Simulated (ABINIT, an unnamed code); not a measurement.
# KHF2 (I4/mcm): one GW calculation in two programs, part 2 of 2

At matched settings, how closely do two programs agree for KHF2 (I4/mcm)?

ABINIT 10.8.3 and the unnamed code; PBEsol and many-body steps on it, plane waves. Known limits of the many-body steps: not at the basis limit; coarse k mesh.

So far. Step 3 (Screening, 2×2×2 mesh, 96 bands, screening to 114.3 eV): Local fields lower ε∞ by 8 %. On a Γ-centred mesh this coarse the value itself is usually too large, while a short band sum pulls it down. Step 4 (ABINIT, norm-conserving, Godby-Needs plasmon pole): The gap on the mesh goes from 7.02 eV to 10.93 eV, a correction of +3.91 eV.

## (6) ABINIT, norm-conserving, contour deformation

This step: G0W0 on PBEsol, plane waves, norm-conserving pseudopotentials.

File run.abi:

```
acell 3*1.0 Angstrom
rprim 
  -2.835000000000 2.835000000000 3.405000000000
  2.835000000000 -2.835000000000 3.405000000000
  2.835000000000 2.835000000000 -3.405000000000
ntypat 3
znucl 19 1 9
natom 8
typat 1 1 2 2 3 3 3 3
xred 
  0.250000000000 0.250000000000 -0.000000000000
  0.750000000000 0.750000000000 -0.000000000000
  0.500000000000 -0.000000000000 0.500000000000
  0.000000000000 0.500000000000 0.500000000000
  0.640800000000 0.140800000000 0.781600000000
  0.140800000000 0.359200000000 0.500000000000
  0.359200000000 0.859200000000 0.218400000000
  0.859200000000 0.640800000000 0.500000000000
pp_dirpath "pseudos"
pseudos "K.upf, H.upf, F.upf"
ecut 36
ngkpt 2 2 2
nshiftk 1
shiftk 0 0 0
kptopt 1
chksymbreak 0
istwfk *1
occopt 1
irdwfk 1
optdriver 4
nband 96
gwcalctyp 2
ecutsigx 36
symsigma 1
nkptgw 2
kptgw 
  0.5000000000 0.5000000000 0.5000000000
  0.0000000000 0.0000000000 0.0000000000
bdgw 
  22 26
  22 26
ecuteps 4.2
irdscr 1
indata_prefix "in"
outdata_prefix "out"
tmpdata_prefix "tmp"
```

Run with:

```sh
OMP_NUM_THREADS=1 mpirun -n 4 abinit run.abi > log
```

Numbers of over 12 decimals in the logs are rounded to 6 here.

What it wrote:

```text
.Version 10.8.3 of ABINIT. v10.8.2 released Aug 2026.

 Symmetries : space group I4/m c m (#140); Bravais tI (body-center tetrag.)
[... echo of the input left out ...]
== DATASET  1 ==================================================================
-   mpi_nproc: 4, omp_nthreads: 1 (-1 if OMP is not activated)

--- !DatasetInfo
iteration_state: {dtset: 1, }
dimensions: {natom: 8, nkpt: 4, mband: 96, nsppol: 1, nspinor: 1, nspden: 1, mpw: 7677, }
cutoff_energies: {ecut:  36.0, pawecutdg:  -1.0, }
electrons: {nelect:   4.80000000E+01, charge:   0.00000000E+00, occopt:   1.00000000E+00, tsmear:   1.00000000E-02, }

 SIGMA: Calculation of the GW corrections

 Based on a program developped by R.W. Godby, V. Olevano, G. Onida, and L. Reining.
 Incorporated in ABINIT by V. Olevano, G.-M. Rignanese, and M. Torrent.
.Using double precision arithmetic ; gwpc =  8

[... cell and pseudopotentials left out ...]
--------------------------------------------------------------------------------

 ==== K-mesh for the wavefunctions ====
 Number of points in the irreducible wedge :     4
[... list of points left out ...]
 Together with 16 symmetry operations and time-reversal symmetry
 yields     8 points in the full Brillouin Zone.

 ==== Q-mesh for screening function ====
 Number of points in the irreducible wedge :     4
[... list of points left out ...]
 Together with 16 symmetry operations and time-reversal symmetry
 yields     8 points in the full Brillouin Zone.

 vcoul_init : cutoff-mode = AUXILIARY_FUNCTION
 q-points for optical limit:   1
     1)      0.000010    0.000020    0.000030
 setmesh: FFT mesh size selected  =    60x   60x   60
          total number of points  =       216000

 Number of electrons calculated from density =   48.0000; Expected =   48.0000
[...]
number of omega for Sigma on real axis              0
 max omega for Sigma on real axis  [eV]           0.00
 zcut for avoiding poles [eV]                     0.10

 EPSILON^-1 parameters (SCR file):
 dimension of the eps^-1 matrix on file            305
 dimension of the eps^-1 matrix used               305
 number of plane-waves for wavefunctions          7677
 number of bands                                    96
 number of q-points in IBZ                           4
 number of frequencies                              24
 number of real frequencies                         16
 number of imag frequencies                          8

 matrix elements of self-energy operator (all in [eV])

 Perturbative Calculation

--- !SelfEnergy_ee
iteration_state: {dtset: 1, }
kpoint     : [   0.500,    0.500,    0.500, ]
spin       : 1
KS_gap     :    9.533
QP_gap     :   14.099
Delta_QP_KS:    4.566
data: !SigmaeeData |
     Band     E0 <VxcDFT>   SigX SigC(E0)      Z dSigC/dE  Sig(E)    E-E0       E
       22  -1.662 -22.718 -29.585   4.463   0.823  -0.214 -24.697  -1.979  -3.641
       22   0.000   0.000   0.000  -0.000   0.000   0.000  -0.000  -0.000  -0.000
       23  -1.662 -22.718 -29.585   4.463   0.823  -0.214 -24.697  -1.979  -3.641
[...]
--- !SelfEnergy_ee
iteration_state: {dtset: 1, }
kpoint     : [   0.000,    0.000,    0.000, ]
spin       : 1
KS_gap     :    7.072
QP_gap     :   10.985
Delta_QP_KS:    3.913
data: !SigmaeeData |
     Band     E0 <VxcDFT>   SigX SigC(E0)      Z dSigC/dE  Sig(E)    E-E0       E
[...]
26   8.373 -10.112  -4.589  -2.299   0.901  -0.109  -7.206   2.907  11.279
       26   0.000   0.000   0.000  -0.000   0.000   0.000  -0.000  -0.000  -0.000

== END DATASET(S) ==============================================================
================================================================================

 -outvars: echo values of variables after computation  --------
           etotal      0.0000000000E+00
            nband          96
             nkpt           4
          spgroup         140
 [... the other variables as echoed above ...]

 Calculation completed.
```

This step gave:

```yaml
g0w0_gap_on_the_points_computed: 10.91 eV
starting_gap_on_the_mesh: 7.017 eV
k_of_the_valence_top: 0, 0, 0
k_of_the_conduction_bottom: 0, 0, 0
z_at_the_valence_top: 0.823
z_at_the_conduction_bottom: 0.907
least_direct_g0w0_gap_on_the_computed_points: 10.91 eV
```

Against G0W0 in ABINIT (2×2×2 mesh, 96 bands, screening to 114.3 eV, Godby-Needs plasmon pole), the gap moves by −0.015 eV.

## (7) the unnamed code, norm-conserving, Godby-Needs plasmon pole

This step: unnamed code; G0W0 on PBEsol, plane waves, norm-conserving pseudopotentials.

Now the one-shot GW correction: screening in the RPA, then the self-energy of the levels asked for.

File input.yaml:

```yaml
crystal:
  lattice:
    - [-2.835, 2.835, 3.405]
    - [2.835, -2.835, 3.405]
    - [2.835, 2.835, -3.405]
  atoms:
    - { symbol: K, position: [0.25, 0.25, 0.0] }
    - { symbol: K, position: [0.75, 0.75, 0.0] }
    - { symbol: H, position: [0.5, 0.0, 0.5] }
    - { symbol: H, position: [0.0, 0.5, 0.5] }
    - { symbol: F, position: [0.6408, 0.1408, 0.7816] }
    - { symbol: F, position: [0.1408, 0.3592, 0.5] }
    - { symbol: F, position: [0.3592, 0.8592, 0.2184] }
    - { symbol: F, position: [0.8592, 0.6408, 0.5] }
kpoints:
  mp_grid: { grid: [2, 2, 2] }
hamiltonian:
  xc: pbesol
  pseudopotentials: { kind: nc, accuracy: standard }
scf:
  occupations: { method: fixed }
gw:
  n_empty_bands: 72
  ecut_chi: 114.29
  qp_bands: [v2, c2]
  qp_kpoints: [[0.5, 0.5, 0.5], [0.0, 0.0, 0.0]]
  screening: { model: godby_needs }
  pair_densities: pseudo
  plasmon_pole_fit_frequency: 24.5887
basis:
  ecutwfc: 979.61
```

Run with:

```sh
dft run input.yaml --threads 4 --pin off --max-ram 7372MiB --backend cpu --events-out ev --progress --plain --runs-dir out
```

What it wrote:

```text
Warning: basis.ecutwfc = 979.61 eV is below the records' recommended 1142.878222 eV, and the density's cutoff is lower with it unless basis.ecutrho_ratio is high enough to keep the records' density cutoff: compare with a run at a higher cutoff
Engine: dft, x86_64-unknown-linux-gnu
Pseudopotentials: kind: nc
Pseudopotential: K, nc, valence charge 9, recommended cutoff 1006.821291 eV (normal), K.nc.paw (PseudoDojo's, or run here from an input of PseudoDojo's; its table is named by hamiltonian.pseudopotentials.accuracy)
Pseudopotential: H, nc, valence charge 1, recommended cutoff 979.609905 eV (normal), H.nc.paw (PseudoDojo's, or run here from an input of PseudoDojo's; its table is named by hamiltonian.pseudopotentials.accuracy)
Pseudopotential: F, nc, valence charge 7, recommended cutoff 1142.878222 eV (normal), F.nc.paw (PseudoDojo's, or run here from an input of PseudoDojo's; its table is named by hamiltonian.pseudopotentials.accuracy)
Functional definition: PBEsol
  exchange = pbesol_x
  correlation = pbesol_c
Crystal: 8 atoms, lattice volume = 109.467 Å³
Basis set: ecut = 979.61 eV, 7677 PW (Γ)
Bands: 32, of which v1, the nominal top of the filled ones, is band 24 counted from 1 (23 counted from 0)
Symmetry: 16 space group operations
Space group: I4/mcm (ITA 140), of the structure as read, at distance tolerance 4.8e-5 Å
k-points: 4 of 8
Non-local potential: K, projectors of the file, l = 0: 2, l = 1: 2, l = 2: 2
Non-local potential: H, projectors of the file, l = 0: 2, l = 1: 1
Non-local potential: F, projectors of the file, l = 0: 2, l = 1: 2, l = 2: 1
Initial density: superposition of atomic densities (chi_scale 0.1, normalization cell, long waves kept (reshape's long-wave potential 0.00 eV rms))
Initial wavefunctions: pseudopotential atomic-orbital guess
Functional: x = pbesol(κ = 0.804, μ = 0.123457), c = pbesol(β = 0.046)
SCF iter   1: F=—  HF=-4352.981601 eV  |F-HF|=—  |Δ(HF+E_count)|=         —  Δρ=1.20e-1  dr2=1.73e1  ethr=3.10e-3  ⟨swp⟩=10.5  Hψ=697  notcnv=0  defer=19
preconditioner: auto → Resta (q_TF=auto, 2.378 Å⁻¹)  ε∞=3.2  [insulator: Δε(μ)=4.261 eV  Ē_g=15.841 eV  n_scr=18 (ndim 8)  ℏωp=23.5 eV  f_vac=0.000  ε∞_Penn≈3.2]
SCF iter   2: F=—  HF=-4347.334628 eV  |F-HF|=—  |Δ(HF+E_count)|=    5.65e0  Δρ=4.00e-2  dr2=2.47e0  ethr=3.10e-3  ⟨swp⟩=6.2  Hψ=349  notcnv=0  defer=21
SCF iter   3: F=—  HF=-4346.350781 eV  |F-HF|=—  |Δ(HF+E_count)|=   9.84e-1  Δρ=1.58e-2  dr2=5.87e-1  ethr=3.10e-3  ⟨swp⟩=4.0  Hψ=254  notcnv=0  defer=20
SCF iter   4: F=—  HF=-4346.116458 eV  |F-HF|=—  |Δ(HF+E_count)|=   2.34e-1  Δρ=6.22e-3  dr2=4.55e-2  ethr=1.22e-3  ⟨swp⟩=4.5  Hψ=252  notcnv=0  defer=21
SCF iter   5: F=—  HF=-4346.124570 eV  |F-HF|=—  |Δ(HF+E_count)|=   8.11e-3  Δρ=1.05e-3  dr2=1.02e-3  ethr=9.47e-5  ⟨swp⟩=4.0  Hψ=250  notcnv=0  defer=24
SCF iter   6: F=—  HF=-4346.125833 eV  |F-HF|=—  |Δ(HF+E_count)|=   1.26e-3  Δρ=1.92e-4  dr2=5.09e-5  ethr=2.13e-6  ⟨swp⟩=3.8  Hψ=205  notcnv=0  defer=24
SCF iter   7: F=—  HF=-4346.125940 eV  |F-HF|=—  |Δ(HF+E_count)|=   1.06e-4  Δρ=4.52e-5  dr2=2.78e-6  ethr=1.06e-7  ⟨swp⟩=2.5  Hψ=226  notcnv=0  defer=24
SCF iter   8: F=—  HF=-4346.125945 eV  |F-HF|=—  |Δ(HF+E_count)|=   4.77e-6  Δρ=1.08e-5  dr2=1.04e-7  ethr=5.79e-9  ⟨swp⟩=2.0  Hψ=202  notcnv=0  defer=24
SCF iter   9: F=-4346.125945 eV  HF=-4346.125945 eV  |F-HF|=7.87e-9  |Δ(HF+E_count)|=   1.27e-7  Δρ=2.02e-6  dr2=4.03e-9  ethr=2.08e-10  ⟨swp⟩=18.8  Hψ=937  notcnv=0
SCF 1 converged in 9 iterations: F = -4346.125945 eV  dr2 = 4.03e-9
NSCF: frozen V_eff on 4 k-points
G₀W₀ screening: q 1/4
[... further progress lines ...]
NSCF: frozen V_eff on 1 k-points
NSCF: frozen V_eff on 1 k-points
[...]
SCF converged after 9 iterations
Free energy (F): -4346.125945 eV
Harris-Foulkes:  -4346.125945 eV  (|F-HF|=7.87e-9)
Internal energy: -4346.125945 eV  (E = F + TS)
E sigma→0 (E₀):  -4346.125945 eV
Fermi energy:    -0.080625 eV
--- Per-component energies (eV) ---
  E_band       = -400.223967
  E_kinetic    = 2348.300056
  E_local      = -4184.802517  (includes V_loc(G=0)·N_el)
  E_nonlocal   = -58.730006
  E_hartree    = 1256.433111
  E_xc         = -956.972248
  E_vxc        = -1017.857434  (∫ρ·V_xc dr)
  E_ewald      = -2750.354341
  E_smearing   = -0.000000  (= −TS)
  E_closure    = -0.000000  (closes the sum)
  Σ components = -4346.125945   (vs F -4346.125945, Δ=0.00e0)
--- Band table (eV) ---
  k-point 0: bands = [... 20 lower, -0.3425, -0.2461, -0.2461, -0.1353, 6.9362, 9.7343, 10.6115, 10.7415, ... 4 higher]
  k-point 1: bands = [... 20 lower, -0.3292, -0.3042, -0.2830, -0.2809, 9.6503, 9.7960, 10.1046, 10.4164, ... 4 higher]
  k-point 2: bands = [... 20 lower, -0.4133, -0.4133, -0.3258, -0.3258, 9.4029, 9.4029, 11.2794, 11.2794, ... 4 higher]
  k-point 3: bands = [... 20 lower, -0.3369, -0.2999, -0.2999, -0.0806, 9.4520, 10.0522, 10.5053, 10.9132, ... 4 higher]
--- G₀W₀: ω_p = 24.5887 eV, 8 q-points, 72 empty bands' worth ---
  eigenvalues of the whole cell's RPA ε∞ on this k-mesh (on a slab, of 1 + 4πα/V) = 1.7841, 1.8551, 1.8551; static W/v taken at q = 0 is 0.546109
  GN-PPA: 160310/736413 pairs with Re ω̃² < 0 across q-mesh
    ik  band        ε_KS         Σx   Σc(E_QP)       V_xc       Z   E_QP_lin       E_QP  E_QP is
     0    23     -0.2461   -30.4419     5.2500   -22.7750  0.8270    -2.6974    -2.6629  root
     0    24     -0.1353   -30.3996     5.6185   -22.1939  0.8223    -2.7676    -2.7226  root
     0    25      6.9362    -4.3371    -2.6492    -8.5711  0.9039     8.5286     8.5209  root
     0    26      9.7343    -4.5897    -2.7912   -10.1127  0.9011    12.4919    12.4660  root
     3    23     -0.2999   -30.3175     5.1918   -22.7178  0.8279    -2.7420    -2.7078  root
     3    24     -0.0806   -30.5625     5.6394   -22.3439  0.8220    -2.7039    -2.6598  root
     3    25      9.4520    -4.4231    -2.6102    -9.2786  0.9023    11.7077    11.6973  root
     3    26     10.0522    -6.6318    -2.4069   -11.2345  0.8904    12.2652    12.2479  root
```

Elapsed: 3.1 s, on 4 threads; peak memory 0.72 GiB.

In the SCF lines HF is the Harris–Foulkes energy and dr2 the Hartree energy of the density residual, in eV; the loop may stop once dr2 is under the threshold and the program's other checks hold. Hψ counts applications of the Hamiltonian.

Numbers from this step:

```yaml
g0w0_gap_on_the_points_computed: 11.18 eV
starting_gap_on_the_mesh: 7.017 eV
z_at_the_valence_top: 0.8220
z_at_the_conduction_bottom: 0.9039
k_of_the_valence_top: -0.5, -0.5, -0.5
k_of_the_conduction_bottom: 0, 0, 0
gap_by_the_linearised_equation: 11.23 eV
```

Against G0W0 in ABINIT (2×2×2 mesh, 96 bands, screening to 114.3 eV, Godby-Needs plasmon pole), the gap moves by +0.251 eV.

## (8) the unnamed code, PAW, contour deformation

This step: G0W0 on PBEsol, plane waves, PAW.

Edit input.yaml of step 7 so:

```diff
@@ -18,3 +18,2 @@
   xc: pbesol
-  pseudopotentials: { kind: nc, accuracy: standard }
 scf:
@@ -26,6 +25,2 @@
   qp_kpoints: [[0.5, 0.5, 0.5], [0.0, 0.0, 0.0]]
-  screening: { model: godby_needs }
-  pair_densities: pseudo
-  plasmon_pole_fit_frequency: 24.5887
-basis:
-  ecutwfc: 979.61
+  screening: { model: contour_deformation }
```

What it wrote:

```text
[...]
Crystal: 8 atoms, lattice volume = 109.467 Å³
Basis set: ecut = 420 eV, 2139 PW (Γ)
Bands: 32, of which v1, the nominal top of the filled ones, is band 24 counted from 1 (23 counted from 0)
Symmetry: 16 space group operations
[...]
k-points: 4 of 8
[...]
SCF iter   1: F=—  HF=-6272.440245 eV  |F-HF|=—  |Δ(HF+E_count)|=         —  Δρ=9.12e-3  dr2=5.15e-2  ethr=1.77e-3  ⟨swp⟩=4.5  Hψ=517  notcnv=0  defer=23
[...]
SCF iter   6: F=-6272.425437 eV  HF=-6272.425437 eV  |F-HF|=2.08e-8  |Δ(HF+E_count)|=   6.03e-7  Δρ=2.31e-6  dr2=6.54e-9  ethr=2.08e-10  ⟨swp⟩=11.5  Hψ=662  notcnv=0
SCF 1 converged in 6 iterations: F = -6272.425437 eV  dr2 = 6.54e-9
[...]
NSCF: frozen V_eff on 4 k-points
G₀W₀ screening: q 1/4
[... further progress lines ...]
[...]
SCF converged after 6 iterations
Free energy (F): -6272.425437 eV
[...]
Internal energy: -6272.425437 eV  (E = F + TS)
E sigma→0 (E₀):  -6272.425437 eV
Fermi energy:    -0.136512 eV
[...]
--- Band table (eV) ---
  k-point 0: bands = [... 20 lower, -0.4006, -0.2713, -0.2713, -0.1917, 6.8625, 9.6586, 10.5368, 10.6709, ... 4 higher]
  k-point 1: bands = [... 20 lower, -0.3615, -0.3540, -0.3386, -0.3065, 9.5808, 9.7257, 10.0299, 10.3442, ... 4 higher]
  k-point 2: bands = [... 20 lower, -0.4715, -0.4715, -0.3827, -0.3827, 9.3339, 9.3339, 11.2050, 11.2050, ... 4 higher]
  k-point 3: bands = [... 20 lower, -0.3943, -0.3224, -0.3224, -0.1365, 9.3820, 9.9858, 10.4348, 10.8375, ... 4 higher]
--- G₀W₀: contour deformation, 5 samples at zero and on the imaginary axis and 1 off it, 8 q-points, 72 empty bands' worth ---
[...]
0    23     -0.2713   -31.6815     5.3584   -24.0880  0.8137    -2.5520    -2.5064  root
     0    24     -0.1917   -31.6270     5.7729   -23.4402  0.8078    -2.6635    -2.6056  root
     0    25      6.8625    -5.1217    -2.6553    -9.4346  0.8989     8.5328     8.5202  root
     0    26      9.6586    -4.8958    -2.8609   -10.5051  0.8942    12.4492    12.4070  root
     3    23     -0.3224   -31.5406     5.2977   -24.0166  0.8145    -2.5937    -2.5487  root
     3    24     -0.1365   -31.8056     5.7943   -23.6053  0.8076    -2.5998    -2.5425  root
     3    25      9.3820    -4.7584    -2.6615    -9.6823  0.8952    11.6716    11.6444  root
     3    26      9.9858    -7.4378    -2.4256   -12.0549  0.8816    12.2047    12.1774  root
```

Run time: 1.7 s. Hardware: 4 threads; peak memory 0.46 GiB.

Numbers from this step:

```yaml
g0w0_gap_on_the_points_computed: 11.03 eV
starting_gap_on_the_mesh: 6.999 eV
z_at_the_valence_top: 0.8137
z_at_the_conduction_bottom: 0.8989
k_of_the_valence_top: 0, 0, 0
k_of_the_conduction_bottom: 0, 0, 0
gap_by_the_linearised_equation: 11.08 eV
```

Against G0W0 in ABINIT (2×2×2 mesh, 96 bands, screening to 114.3 eV, contour deformation), the gap moves by +0.112 eV.

## (9) the unnamed code, norm-conserving, contour deformation

This step: G0W0 on PBEsol, plane waves, norm-conserving pseudopotentials.

Edit input.yaml of step 8 so:

```diff
@@ -18,2 +18,3 @@
   xc: pbesol
+  pseudopotentials: { kind: nc, accuracy: standard }
 scf:
@@ -26 +27,4 @@
   screening: { model: contour_deformation }
+  pair_densities: pseudo
+basis:
+  ecutwfc: 979.61
```

What it wrote:

```text
[...]
Crystal: 8 atoms, lattice volume = 109.467 Å³
Basis set: ecut = 979.61 eV, 7677 PW (Γ)
Bands: 32, of which v1, the nominal top of the filled ones, is band 24 counted from 1 (23 counted from 0)
Symmetry: 16 space group operations
[...]
k-points: 4 of 8
[...]
0    25      6.9362    -4.3371    -2.6528    -8.5711  0.8991     8.5287     8.5173  root
     0    26      9.7343    -4.5897    -2.8194   -10.1127  0.8943    12.4781    12.4379  root
     3    23     -0.2999   -30.3175     5.2308   -22.7178  0.8177    -2.7200    -2.6689  root
     3    24     -0.0806   -30.5625     5.6866   -22.3439  0.8111    -2.6762    -2.6126  root
     3    25      9.4520    -4.4231    -2.6362    -9.2786  0.8956    11.6972    11.6713  root
     3    26     10.0522    -6.6318    -2.4348   -11.2345  0.8829    12.2464    12.2200  root
[key lines of the parts left out:]
SCF converged after 9 iterations
Free energy (F): -4346.125945 eV
Fermi energy:    -0.080625 eV
```

Wall time 3.3 s (4 threads); peak memory 0.72 GiB; 11 s of CPU time.

Numbers from this step:

| Item | Value |
| --- | --- |
| G0W0 gap on the points computed | 11.13 eV |
| starting gap on the mesh | 7.017 eV |
| k of the valence top | -0.5, -0.5, -0.5 |
| k of the conduction bottom | 0, 0, 0 |
| gap by the linearised equation | 11.20 eV |

Against G0W0 in ABINIT (2×2×2 mesh, 96 bands, screening to 114.3 eV, contour deformation), the gap moves by +0.215 eV.

## (10) The runs together

Times are wall times on the hardware named with each run, good to a factor of about two.

| run | mesh | bands | screening cutoff (eV) | DFT gap (eV) | gap on the mesh (eV) | direct (eV) | ε∞ used | time |
| --- | --- | --- | --- | --- | --- | --- | --- | --- |
| ABINIT, norm-conserving, Godby-Needs plasmon pole | 2×2×2 | 96 | 114.3 | 7.017 | 10.930 | 10.930 | 1.84 | - |
| ABINIT, norm-conserving, contour deformation | 2×2×2 | 96 | 114.3 | 7.017 | 10.915 | 10.915 | 1.84 | - |
| unnamed code, norm-conserving, Godby-Needs plasmon pole | 2×2×2 | 96 | 114.29 | 7.017 | 11.181 | - | 1.83 | 3.1 s |
| unnamed code, PAW, contour deformation | 2×2×2 | 96 | 114.29 | 6.999 | 11.027 | - | 1.84 | 1.7 s |
| unnamed code, norm-conserving, contour deformation | 2×2×2 | 96 | 114.29 | 7.017 | 11.130 | - | 1.83 | 3.3 s |

## (11) Results

```
ABINIT, norm-conserving, Godby-Needs plasmon pole : 10.930 eV
ABINIT, norm-conserving, contour deformation      : 10.915 eV
unnamed code, norm-conserving, Godby-Needs plasmon pole : 11.181 eV
unnamed code, PAW, contour deformation                  : 11.027 eV
unnamed code, norm-conserving, contour deformation      : 11.130 eV
known limits                                      : not at the basis limit; coarse k mesh
```

unnamed code, norm-conserving, Godby-Needs plasmon pole lies +0.251 eV from ABINIT, norm-conserving, Godby-Needs plasmon pole; the starts differ by −0.0004 eV and the shifts by +0.251 eV. The unnamed code solves the quasiparticle equation for its root while ABINIT linearises it; linearised, the unnamed code gives 11.233 eV, +0.303 eV from ABINIT. The unnamed code, PAW, contour deformation lies +0.112 eV from ABINIT, norm-conserving, contour deformation; the starts differ by −0.018 eV and the shifts by +0.130 eV. The unnamed code solves the quasiparticle equation for its root while ABINIT linearises it; linearised, the unnamed code gives 11.085 eV, +0.170 eV from ABINIT. The unnamed code, norm-conserving, contour deformation lies +0.215 eV from ABINIT, norm-conserving, contour deformation; the starts differ by −0.0004 eV and the shifts by +0.215 eV. The unnamed code solves the quasiparticle equation for its root while ABINIT linearises it; linearised, the unnamed code gives 11.205 eV, +0.290 eV from ABINIT. Rows with PAW differ in potentials and in the treatment of core-valence exchange; only pairs with norm-conserving files and the same frequency model test the programs themselves. The unnamed code builds its density on the GW mesh itself and its time holds the whole chain; ABINIT read a density from a denser mesh. Bands and cutoff are finite, so the gap is not at the basis limit. The miss can reach some tenths of an eV and take either sign; the mesh is an error of its own. In the G0W0 runs levels were corrected at 2 k points alone, so a gap called «on the mesh» is the least over those, and an edge elsewhere would be missed. The 2×2×2 mesh is coarse for this cell (its supercell is 11 Å along the shortest edge). The RPA ε∞ on it, from the PBEsol start, is 1.78 and 1.86; such meshes misread the long-range screening, most where the gap is narrow.

[Paths, hosts, dates, memory and timing lines, banners, echoed tables and standing remarks are left out of the program output.]

[Logs are printed without paths, hosts, clocks, repeated set-up lines and the standing remarks that a program may print on its own settings, such as how far it seeks lower states.]

[Runs of the session that timed out or met a known fault of the program may be left out.]

[Hosts, paths, dates, database ids (printed as entryN), source tags and the programs' standing remarks are cut or masked in the printed files.]

[G0W0 gaps are taken among the corrected bands and points alone; a level outside them can change the order at an edge.]

[Where the unnamed code stands beside ABINIT at settings called matched, ABINIT's density can come from a denser mesh and the files from another edition; pairs whose starting gaps differed by over 0.03 eV were left out, so agreement reads better than it is.]
